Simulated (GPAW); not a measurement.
**WS2 (model structure): what the settings do to the optical spectrum**

How far do the settings move the optical read-outs of WS2 (model structure)? The structure is a model built here, which may or may not match a known phase. The cell given below was relaxed beforehand with the unnamed code.

Program: GPAW 26.7.0. Level of theory: DFT, PBE, plane-wave PAW (GPAW data sets), scalar-relativistic, RPA, optical limit. Results are calculated unless marked as measured.

### 1. The starting structure

The cell holds 3 atoms: 1 W and 2 S. Cell: a = 3.212 Å, b = 3.212 Å, c = 19.057 Å, α = 90.0°, β = 90.0°, γ = 60.0°. All Mo replaced by W in a single layer of MoS2. Vacuum lies along c.

Structure file:

```xyz
3
Lattice="3.2124 0.0000 0.0000 1.6062 2.7820 0.0000 0.0000 0.0000 19.0575" Properties=species:S:1:pos:R:3
W     1.6062    0.9273    9.5287
S     4.8186    2.7820    7.9530
S     3.2124    1.8547   11.1045
```

### 2. Bands for the response

The response needs many more empty bands than the density does.

This step: DFT, PBE, plane-wave PAW (GPAW data sets), scalar-relativistic, bands at fixed density (GPAW 26.7.0).

Input file nscf.py:

```python
from ase.dft.bandgap import bandgap
from gpaw import GPAW, FermiDirac

calc = GPAW('gs.gpw').fixed_density(kpts={'size': (24, 24, 1), 'gamma': True}, nbands=38, convergence={'bands': 32},
                                    occupations=FermiDirac(0.05), txt='nscf.txt')
print('gap (eV)', bandgap(calc, output=None)[0])
print('direct gap (eV)', bandgap(calc, direct=True, output=None)[0])
calc.write('full.gpw', mode='all')
```

Launch:

```bash
$ OMP_NUM_THREADS=1 python nscf.py
```

Numbers of over 12 decimals in the logs are rounded to 6 here.

What it wrote:

```text
Diagonalizing LCAO Hamiltonian
Converting LCAO to pw mode
convergence criteria:
- Maximum integral of absolute [eigenst]ate change: 4e-08 eV^2 / valence electron
maximum number of iterations: 150

SCF iterations
|iter     |      energy | eigst |  dens |
|iter:   1||             | +2.82 |       |
|iter:   2||             | +1.33 |       |
|iter:   3||             | +0.14 |       |
[...]
|iter:  11||             | -6.51 |       |
|iter:  12||             | -7.17 |       |
|iter:  13||             | -7.71c|       |
SCF steps: 13
  __  _  _
 | _ |_)|_||  |
 |__||  | ||/\| - 26.7.0

Versions:
  Python: 3.12.14
  ASE:    3.29.0
  Numpy:  2.5.5
  Scipy:  1.18.1
  Libxc:  7.0.0

Input parameters:
  mode=PW(ecut=500.0),
  convergence={'bands': 32},
  gpts=array([ 18,  18, 100]),
  kpts=MonkhorstPack(size=(24, 24, 1), gamma=True),
  maxiter=150,
  nbands=38,
  occupations=Occupations(name='fermi-dirac', width=0.05, fixmagmom=False),
  parallel={},
  xc=XC(name='PBE')

--- standard output ---
gap (eV) 0.0
direct gap (eV) 0.0
```

Wall time 3.1 min (1 thread of Arm Neoverse V2, shared host); peak memory 0.41 GiB.

### 3. Dielectric function, RPA

Transitions between filled and empty bands, summed over the zone, give the optical response, so mesh, band count and broadening shape it.

The induced potential is part of this response.

This step: DFT, PBE, plane-wave PAW (GPAW data sets), scalar-relativistic, RPA, optical limit (GPAW 26.7.0).

Input file df.py:

```python
from gpaw.response.df import DielectricFunction

df = DielectricFunction('full.gpw', frequencies={'type': 'nonlinear', 'domega0': 0.03, 'omega2': 8},
                        ecut=50,
                        eta=0.1,
                        nbands=32,
                        truncation='2D',
                        rate=0.2,
                        txt='df.txt')
for direction in ['x', 'z']:
    df.get_polarizability(xc='RPA', direction=direction, filename=f'df_{direction}.csv')
```

Launch:

```bash
$ OMP_NUM_THREADS=1 python df.py
```

What it wrote:

```text
Using integrator: PointIntegrator
NonLinearFrequencyDescriptor(from 0.000 to 89.005 eV, 530 points)
Nonperiodic BCs:  [False False  True]
Using integrator: PointIntegrator
NonLinearFrequencyDescriptor(from 0.000 to 89.005 eV, 530 points)
Nonperiodic BCs:  [False False  True]
Using integrator: PointIntegrator

Calculating chi0 body with:
    Ground state adapter containing:
    Number of spins: 1
    Number of kpoints: 576
    Number of irreducible kpoints: 61
    Number of completely occupied states: 12
    Number of partially occupied states: 15

[...]
Integral kind: spectral function wings

Calculating drude chi0 with:
    Number of frequency points:530
    Plasma frequency decay rate: 0.2 eV

    Ground state adapter containing:
    Number of spins: 1
    Number of kpoints: 576
    Number of irreducible kpoints: 61
    Number of completely occupied states: 12
    Number of partially occupied states: 15

Symmetries of q_c:
    Direct symmetries (Uq -> q): 6
    Indirect symmetries (TUq -> q): 6
In total 12 allowed symmetries.

61 groups of equivalent kpoints. 89.409722% reduction.

Integral kind: intraband
Plasma frequency:
[[2.34+0.j 0.  +0.j 0.  -0.j]
 [0.  +0.j 2.34+0.j 0.  +0.j]
 [0.  -0.j 0.  +0.j 0.02+0.j]]
```

The job ended after 31 s (1 thread; peak memory 0.65 GiB).

Read-outs, printed or worked out from the files:

| Property | Result |
| --- | --- |
| strongest absorbance peak | 6.677 eV |
| peak absorbance | 17.24 % |

Table of absorbance of the free sheet, E ∥ x by photon energy; read off at these points:

| photon energy (eV) | absorbance of the free sheet, E ∥ x (%) |
| --- | --- |
| 0.750 | 7.97 |
| 1.000 | 10.9 |
| 1.043 | 11.2 |
| 1.250 | 9.01 |
| 1.500 | 5.65 |
| 1.750 | 4.67 |
| 2.000 | 3.52 |
| 2.250 | 4.18 |
| 2.500 | 4.40 |
| 2.750 | 4.54 |
| 3.000 | 4.35 |
| 3.250 | 5.18 |
| 3.500 | 5.95 |
| 3.750 | 5.94 |
| 4.000 | 5.43 |
| 4.250 | 5.39 |
| 4.500 | 8.50 |
| 4.750 | 9.93 |
| 5.000 | 13.8 |
| 5.173 | 15.9 |
| 5.250 | 15.4 |
| 5.500 | 13.2 |
| 5.750 | 12.3 |
| 6.000 | 12.9 |
| 6.250 | 15.1 |
| 6.500 | 14.9 |
| 6.656 | 17.2 |
| 6.750 | 16.9 |
| 7.000 | 15.3 |
| 7.250 | 13.2 |
| 7.500 | 11.1 |
| 7.750 | 9.49 |
| 8.000 | 7.45 |
| 8.250 | 8.00 |
| 8.500 | 9.18 |
| 8.750 | 11.5 |
| 9.000 | 11.5 |
| 9.088 | 12.3 |
| 9.250 | 10.8 |
| 9.500 | 10.2 |
| 9.750 | 9.50 |
| 10.000 | 10.9 |
| 10.250 | 10.6 |
| 10.500 | 9.43 |
| 10.750 | 9.35 |

### 4. Coarser mesh, 18×18×1

The spectrum is a sum over the zone, so the mesh is the first thing to converge.

This step: DFT, PBE, plane-wave PAW (GPAW data sets), scalar-relativistic, bands at fixed density (GPAW 26.7.0).

nscf.py: that of step 2 with these lines changed.

```diff
@@ -3,3 +3,3 @@
 
-calc = GPAW('gs.gpw').fixed_density(kpts={'size': (24, 24, 1), 'gamma': True}, nbands=38, convergence={'bands': 32},
+calc = GPAW('gs.gpw').fixed_density(kpts={'size': (18, 18, 1), 'gamma': True}, nbands=38, convergence={'bands': 32},
                                     occupations=FermiDirac(0.05), txt='nscf.txt')
```

Launch:

```bash
$ OMP_NUM_THREADS=1 python nscf.py
```

What it wrote:

```text
Diagonalizing LCAO Hamiltonian
Converting LCAO to pw mode
convergence criteria:
- Maximum integral of absolute [eigenst]ate change: 4e-08 eV^2 / valence electron
maximum number of iterations: 150

SCF iterations
|iter     |      energy | eigst |  dens |
|iter:   1||             | +2.82 |       |
|iter:   2||             | +1.32 |       |
|iter:   3||             | +0.14 |       |
[...]
|iter:  11||             | -6.37 |       |
|iter:  12||             | -6.96 |       |
|iter:  13||             | -7.58c|       |
SCF steps: 13
  __  _  _
 | _ |_)|_||  |
 |__||  | ||/\| - 26.7.0

Versions:
  Python: 3.12.14
  ASE:    3.29.0
  Numpy:  2.5.5
  Scipy:  1.18.1
  Libxc:  7.0.0

Input parameters:
  mode=PW(ecut=500.0),
  convergence={'bands': 32},
  gpts=array([ 18,  18, 100]),
  kpts=MonkhorstPack(size=(18, 18, 1), gamma=True),
  maxiter=150,
  nbands=38,
  occupations=Occupations(name='fermi-dirac', width=0.05, fixmagmom=False),
  parallel={},
  xc=XC(name='PBE')

--- standard output ---
gap (eV) 0.0
direct gap (eV) 0.0
```

The job ended after 1.9 min (1 thread; peak memory 0.32 GiB).

### 5. Dielectric function on the coarser mesh, 18×18×1

A change of the response mesh tests the sum over the zone.

This step: DFT, PBE, plane-wave PAW (GPAW data sets), scalar-relativistic, RPA, optical limit (GPAW 26.7.0).

df.py: that of step 3 with these lines changed.

```diff
@@ -9,3 +9,3 @@
                         txt='df.txt')
-for direction in ['x', 'z']:
+for direction in ['x']:
     df.get_polarizability(xc='RPA', direction=direction, filename=f'df_{direction}.csv')
```

Launch:

```bash
$ OMP_NUM_THREADS=1 python df.py
```

What it wrote:

```text
Using integrator: PointIntegrator
NonLinearFrequencyDescriptor(from 0.000 to 89.005 eV, 530 points)
Nonperiodic BCs:  [False False  True]
Using integrator: PointIntegrator
NonLinearFrequencyDescriptor(from 0.000 to 89.005 eV, 530 points)
Nonperiodic BCs:  [False False  True]
Using integrator: PointIntegrator

Calculating chi0 body with:
    Ground state adapter containing:
    Number of spins: 1
    Number of kpoints: 324
    Number of irreducible kpoints: 37
    Number of completely occupied states: 12
    Number of partially occupied states: 15

[...]
Integral kind: spectral function wings

Calculating drude chi0 with:
    Number of frequency points:530
    Plasma frequency decay rate: 0.2 eV

    Ground state adapter containing:
    Number of spins: 1
    Number of kpoints: 324
    Number of irreducible kpoints: 37
    Number of completely occupied states: 12
    Number of partially occupied states: 15

Symmetries of q_c:
    Direct symmetries (Uq -> q): 6
    Indirect symmetries (TUq -> q): 6
In total 12 allowed symmetries.

37 groups of equivalent kpoints. 88.580247% reduction.

Integral kind: intraband
Plasma frequency:
[[1.72+0.j 0.  +0.j 0.  +0.j]
 [0.  +0.j 1.72+0.j 0.  -0.j]
 [0.  +0.j 0.  -0.j 0.02+0.j]]
```

It took 21 s on 1 thread; peak memory 0.64 GiB.

Numbers from this step:

| Item | Value |
| --- | --- |
| strongest absorbance peak | 6.850 eV |
| peak absorbance | 17.40 % |

The absorbance of the free sheet has structure finer than the step of the table below, so its rows give means over 0.25 eV, whole bins alone (the curve runs from 0.619 to 10.9 eV). Peaks (eV: height): base run 1.043: 11.2, 5.173: 15.9, 6.656: 17.2, 9.088: 12.3, 10.026: 10.9; dielectric function on the coarser mesh, 18×18×1 1.110: 11.6, 5.221: 17.0, 6.875: 17.4, 9.153: 13.4, 10.235: 11.3.

The runs together. Absorbance of the free sheet against photon energy; means over each step:

| photon energy (eV) | base run (%) | dielectric function on the coarser mesh, 18×18×1 (%) |
| --- | --- | --- |
| 0.75 | 8.03 | 7.05 |
| 1.00 | 10.3 | 9.21 |
| 1.25 | 8.85 | 8.37 |
| 1.50 | 5.60 | 5.32 |
| 1.75 | 4.62 | 4.72 |
| 2.00 | 3.75 | 3.24 |
| 2.25 | 4.18 | 4.19 |
| 2.50 | 4.44 | 4.22 |
| 2.75 | 4.40 | 4.18 |
| 3.00 | 4.53 | 4.63 |
| 3.25 | 5.25 | 4.90 |
| 3.50 | 5.77 | 6.01 |
| 3.75 | 5.78 | 5.38 |
| 4.00 | 5.45 | 5.47 |
| 4.25 | 5.71 | 6.05 |
| 4.50 | 8.41 | 8.07 |
| 4.75 | 10.00 | 10.3 |
| 5.00 | 13.6 | 13.2 |
| 5.25 | 15.3 | 15.8 |
| 5.50 | 13.4 | 12.8 |
| 5.75 | 12.4 | 12.9 |
| 6.00 | 13.0 | 12.8 |
| 6.25 | 14.8 | 14.7 |
| 6.50 | 15.5 | 15.6 |
| 6.75 | 16.8 | 16.7 |
| 7.00 | 15.2 | 15.4 |
| 7.25 | 13.2 | 13.0 |
| 7.50 | 11.3 | 11.2 |
| 7.75 | 9.54 | 9.39 |
| 8.00 | 7.69 | 8.07 |
| 8.25 | 8.01 | 7.80 |
| 8.50 | 9.38 | 9.49 |
| 8.75 | 11.3 | 10.8 |
| 9.00 | 11.6 | 12.0 |
| 9.25 | 11.1 | 11.3 |
| 9.50 | 10.1 | 9.39 |
| 9.75 | 9.68 | 10.3 |
| 10.00 | 10.8 | 10.3 |
| 10.25 | 10.5 | 10.8 |
| 10.50 | 9.46 | 9.34 |
| 10.75 | 9.30 | 8.82 |

The strongest peak goes from 6.68 to 6.85 eV, in 63 % of the base run's time with the bands' step included (this step alone took 21 s, against 31 s). The two runs hold different numbers of directions, so their times don't compare closely.

### 6. Summary of results

```json
{
  "strongest absorbance peak": "6.68 eV",
  "peak absorbance": "17.2 %"
}
```

**Reading.** In the base run the highest peak of the absorbance, the carriers’ rise at the lowest energies apart, is 17.2 % of normally incident light, at 6.68 eV (E ∥ x, up to 11 eV). The carriers' damping of 0.2 eV is typed, not computed; it shapes the response at the lowest energies. The run has no spin polarisation; magnetic order or correlation, untested here, could change the spectrum. Spin-orbit coupling is left out although heavy atoms are present. The sum runs over mesh points, so small or evenly spaced maxima can still be ripples of the mesh. The curves end at 11 eV, about where the summed bands run out. GPAW gives the polarisability directly, with the Coulomb interaction cut off across the sheet. In this version of GPAW the matrix elements of the optical limit are incomplete, which can lower ε − 1 by up to a tenth where first-row anions or d states rule, and shift it by more in d metals. GPAW's carrier term has the form −ωp²/(ω + i·rate)², which damps like twice the rate and fails at low energy, so the curves leave the lowest energies out.

[Machine, clock and banner lines and Python warnings are left out of the logs.]

[Logs are printed without paths, hosts, clocks, repeated set-up lines and the standing remarks that a program may print on its own settings, such as how far it seeks lower states.]

[Hosts, paths, dates, database ids (printed as entryN), source tags and the programs' standing remarks are cut or masked in the printed files.]
